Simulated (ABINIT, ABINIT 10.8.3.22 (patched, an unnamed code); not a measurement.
**CaS (Oldhamite): bands and cutoff in G0W0 with ABINIT**

Aim: raise bands and screening cutoff together for CaS (Oldhamite) and follow gap and time.

Program: ABINIT 10.8.3.22 (patched build). Level of theory: LDA and many-body steps on it, plane waves. Results are calculated unless marked as measured.

Report form: the programs' logs are mostly left out.

The database entry behind the starting cell differs from later determinations by our own check (0.1 to 0.3 % short, probably kX units), so it need not match the best structure at ambient conditions.

## (1) The starting structure

Symmetry: Fm-3m, No. 225, cubic system. The conventional cell has a = 5.686 Å, b = 5.686 Å, c = 5.686 Å, α = 90.00°, β = 90.00°, γ = 90.00°. Nearest to Ca lie 6 S at 2.84 Å. S has 6 Ca at 2.84 Å nearest. Farther neighbours and most contacts between anions are not listed.

The cell and positions come from the Crystallography Open Database and are kept as given unless a step says otherwise.

## (2) Empty states on the mesh, 4×4×4 mesh, 122 bands

This step: ABINIT 10.8.3.22 (patched build); DFT, LDA, plane waves, norm-conserving pseudopotentials.

The sums over transitions need many empty states on a uniform mesh; this step solves for them.

The input, run.abi:

```
acell 3*1.0 Angstrom
rprim 
  -0.000000000000 2.843000000000 2.843000000000
  2.843000000000 -0.000000000000 2.843000000000
  2.843000000000 2.843000000000 -0.000000000000
ntypat 2
znucl 20 16
natom 2
typat 1 2
xred 
  0.000000000000 0.000000000000 0.000000000000
  0.500000000000 0.500000000000 0.500000000000
pp_dirpath "pseudos"
pseudos "Ca.upf, S.upf"
ecut 30
ngkpt 4 4 4
nshiftk 1
shiftk 0 0 0
kptopt 1
chksymbreak 0
iscf -2
irdden 1
istwfk *1
nband 122
nbdbuf 10
tolwfr 1e-09
nstep 60
prtvol 0
indata_prefix "in"
outdata_prefix "out"
tmpdata_prefix "tmp"
```

The run is started by

```console
$ abinit run.abi > log
```

Elapsed: 47 s, on 1 MPI rank of Arm Neoverse V2, shared host; peak memory 0.1 GiB.

This step gave:

- gap: 2.141 eV
- k of the valence top: 0, 0, 0
- k of the conduction bottom: 0.5, 0.5, 0
- least direct gap: 2.965 eV
- k points computed: 8
- lowest point of the top converged band, above the valence top: 85.6002 eV

On this mesh the gap is 2.141 eV.

The density comes from a self-consistent run that is not shown.

## (3) Screening, 4×4×4 mesh, 21 bands, screening to 62.6 eV

The RPA dielectric matrix is built and inverted for each q.

This step: RPA screening on LDA, plane waves, norm-conserving pseudopotentials.

run.abi, as its differences from that of step 2:

```diff
@@ -20,10 +20,11 @@
 chksymbreak 0
-iscf -2
-irdden 1
 istwfk *1
-nband 122
-nbdbuf 10
-tolwfr 1e-09
-nstep 60
-prtvol 0
+occopt 1
+irdwfk 1
+optdriver 3
+nband 21
+ecuteps 2.3
+inclvkb 2
+awtr 1
+symchi 1
 indata_prefix "in"
```

The run is started by

```console
$ abinit run.abi > log
```

Elapsed: 4.2 s, on 1 MPI rank; peak memory 0.14 GiB.

Numbers from this step:

```yaml
eps_infinity_with_local_fields_on_this_mesh_along_the_program_s_q_direction: 5.384
the_same_without_local_fields: 6.306
plasma_frequency: 21.91 eV
plane_waves_in_the_screening_matrix: 59
```

Local fields lower ε∞ by 15 %. On a Γ-centred mesh this coarse the value itself is usually too large, while a short band sum pulls it down.

## (4) 21 bands, 62.6 eV

The self-energy is evaluated for the states that the input lists, and the levels follow from it, in one-shot runs by the linearised quasiparticle equation.

This step: G0W0 on LDA, plane waves, norm-conserving pseudopotentials.

run.abi, as its differences from that of step 3:

```diff
@@ -23,8 +23,17 @@
 irdwfk 1
-optdriver 3
+optdriver 4
 nband 21
+gwcalctyp 0
+ecutsigx 30
+symsigma 1
+nkptgw 2
+kptgw 
+  0.0000000000 0.0000000000 0.0000000000
+  0.5000000000 0.5000000000 0.0000000000
+bdgw 
+  6 12
+  7 10
 ecuteps 2.3
-inclvkb 2
-awtr 1
-symchi 1
+irdscr 1
+ppmodel 1
 indata_prefix "in"
```

The run is started by

```console
$ abinit run.abi > log
```

It took 2.5 s on 1 MPI rank; peak memory 0.17 GiB.

This step gave:

- G0W0 gap on the points computed: 4.096 eV
- starting gap on the mesh: 2.141 eV
- k of the valence top: 0, 0, 0
- k of the conduction bottom: 0.5, 0.5, 0
- Z at the valence top: 0.794
- Z at the conduction bottom: 0.827
- least direct G0W0 gap on the computed points: 5.056 eV

The gap on the mesh goes from 2.14 eV to 4.10 eV, a correction of +1.96 eV.

## (5) Screening, 4×4×4 mesh, 50 bands, screening to 114.3 eV

This step: RPA screening on LDA, plane waves, norm-conserving pseudopotentials.

run.abi, as its differences from that of step 4:

```diff
@@ -23,17 +23,8 @@
 irdwfk 1
-optdriver 4
-nband 21
-gwcalctyp 0
-ecutsigx 30
-symsigma 1
-nkptgw 2
-kptgw 
-  0.0000000000 0.0000000000 0.0000000000
-  0.5000000000 0.5000000000 0.0000000000
-bdgw 
-  6 12
-  7 10
-ecuteps 2.3
-irdscr 1
-ppmodel 1
+optdriver 3
+nband 50
+ecuteps 4.2
+inclvkb 2
+awtr 1
+symchi 1
 indata_prefix "in"
```

The run is started by

```console
$ abinit run.abi > log
```

It took 13 s on 1 MPI rank; peak memory 0.19 GiB.

Numbers from this step:

- ε∞ with local fields, on this mesh, along the program's q direction: 5.419
- the same without local fields: 6.323
- plasma frequency: 21.91 eV
- plane waves in the screening matrix: 137

## (6) 50 bands, 114.3 eV

This step: G0W0 on LDA, plane waves, norm-conserving pseudopotentials.

run.abi, as its differences from that of step 5:

```diff
@@ -23,8 +23,17 @@
 irdwfk 1
-optdriver 3
+optdriver 4
 nband 50
+gwcalctyp 0
+ecutsigx 30
+symsigma 1
+nkptgw 2
+kptgw 
+  0.0000000000 0.0000000000 0.0000000000
+  0.5000000000 0.5000000000 0.0000000000
+bdgw 
+  6 12
+  7 10
 ecuteps 4.2
-inclvkb 2
-awtr 1
-symchi 1
+irdscr 1
+ppmodel 1
 indata_prefix "in"
```

The run is started by

```console
$ abinit run.abi > log
```

Wall time 6.3 s (1 MPI rank); peak memory 0.2 GiB.

This step gave:

* G0W0 gap on the points computed: 4.146 eV
* starting gap on the mesh: 2.141 eV
* k of the valence top: 0, 0, 0
* k of the conduction bottom: 0.5, 0.5, 0
* Z at the valence top: 0.784
* Z at the conduction bottom: 0.818
* least direct G0W0 gap on the computed points: 5.05 eV

Against G0W0 in ABINIT (4×4×4 mesh, 21 bands, screening to 62.6 eV, Godby-Needs plasmon pole), the gap moves by +0.050 eV.

## (7) Screening, 4×4×4 mesh, 112 bands, screening to 176.9 eV

This step: RPA screening on LDA, plane waves, norm-conserving pseudopotentials.

run.abi, as its differences from that of step 6:

```diff
@@ -23,17 +23,8 @@
 irdwfk 1
-optdriver 4
-nband 50
-gwcalctyp 0
-ecutsigx 30
-symsigma 1
-nkptgw 2
-kptgw 
-  0.0000000000 0.0000000000 0.0000000000
-  0.5000000000 0.5000000000 0.0000000000
-bdgw 
-  6 12
-  7 10
-ecuteps 4.2
-irdscr 1
-ppmodel 1
+optdriver 3
+nband 112
+ecuteps 6.5
+inclvkb 2
+awtr 1
+symchi 1
 indata_prefix "in"
```

The run is started by

```console
$ abinit run.abi > log
```

Run time: 48 s. Hardware: 1 MPI rank; peak memory 0.38 GiB.

Numbers from this step:

* ε∞ with local fields, on this mesh, along the program's q direction: 5.426
* the same without local fields: 6.326
* plasma frequency: 21.91 eV
* plane waves in the screening matrix: 259

## (8) 112 bands, 176.9 eV

This step: G0W0 on LDA, plane waves, norm-conserving pseudopotentials.

run.abi, as its differences from that of step 7:

```diff
@@ -23,8 +23,17 @@
 irdwfk 1
-optdriver 3
+optdriver 4
 nband 112
+gwcalctyp 0
+ecutsigx 30
+symsigma 1
+nkptgw 2
+kptgw 
+  0.0000000000 0.0000000000 0.0000000000
+  0.5000000000 0.5000000000 0.0000000000
+bdgw 
+  6 12
+  7 10
 ecuteps 6.5
-inclvkb 2
-awtr 1
-symchi 1
+irdscr 1
+ppmodel 1
 indata_prefix "in"
```

The run is started by

```console
$ abinit run.abi > log
```

The job ended after 33 s (1 MPI rank; peak memory 0.41 GiB).

This step gave:

| Item | Value |
| --- | --- |
| G0W0 gap on the points computed | 4.232 eV |
| starting gap on the mesh | 2.141 eV |
| k of the valence top | 0, 0, 0 |
| k of the conduction bottom | 0.5, 0.5, 0 |
| least direct G0W0 gap on the computed points | 5.110 eV |

Against G0W0 in ABINIT (4×4×4 mesh, 50 bands, screening to 114.3 eV, Godby-Needs plasmon pole), the gap moves by +0.086 eV.

## (9) The runs together

Times are wall times on 1 MPI rank of Arm Neoverse V2, shared host, good to a factor of about two. A run's time includes the screening step that it read.

```tsv
run	mesh	bands	screening cutoff (eV)	DFT gap (eV)	gap on the mesh (eV)	direct (eV)	ε∞ used	time
21 bands, 62.6 eV	4×4×4	21	62.6	2.141	4.096	5.056	5.38	6.7 s
50 bands, 114.3 eV	4×4×4	50	114.3	2.141	4.146	5.050	5.42	19 s
112 bands, 176.9 eV	4×4×4	112	176.9	2.141	4.232	5.110	5.43	81 s
```

## (10) What came out

```yaml
21_bands_62p6_ev: 4.096 eV
50_bands_114p3_ev: 4.146 eV
112_bands_176p9_ev: 4.232 eV
known_limits: not at the basis limit; coarse k mesh
```

What this shows: From the first rung to the last the gap moves by +0.14 eV for 12 times the time. The steps are not yet shrinking, so no limit is drawn. In the G0W0 runs levels were corrected at 2 k points alone, so a gap called «on the mesh» is the least over those, and an edge elsewhere would be missed. The 4×4×4 mesh is coarse for this cell, which bears on the long-range parts of exchange and screening.

[Paths, hosts, dates, memory and timing lines, banners, echoed tables and standing remarks are left out of the program output.]

[Logs are printed without paths, hosts, clocks, repeated set-up lines and the standing remarks that a program may print on its own settings, such as how far it seeks lower states.]

[Runs of the session that timed out or met a known fault of the program may be left out.]

[Hosts, paths, dates, database ids (printed as entryN), source tags and the programs' standing remarks are cut or masked in the printed files.]

[G0W0 gaps are taken among the corrected bands and points alone; a level outside them can change the order at an edge.]

[Where the unnamed code stands beside ABINIT at settings called matched, ABINIT's density can come from a denser mesh and the files from another edition; pairs whose starting gaps differed by over 0.03 eV were left out, so agreement reads better than it is.]
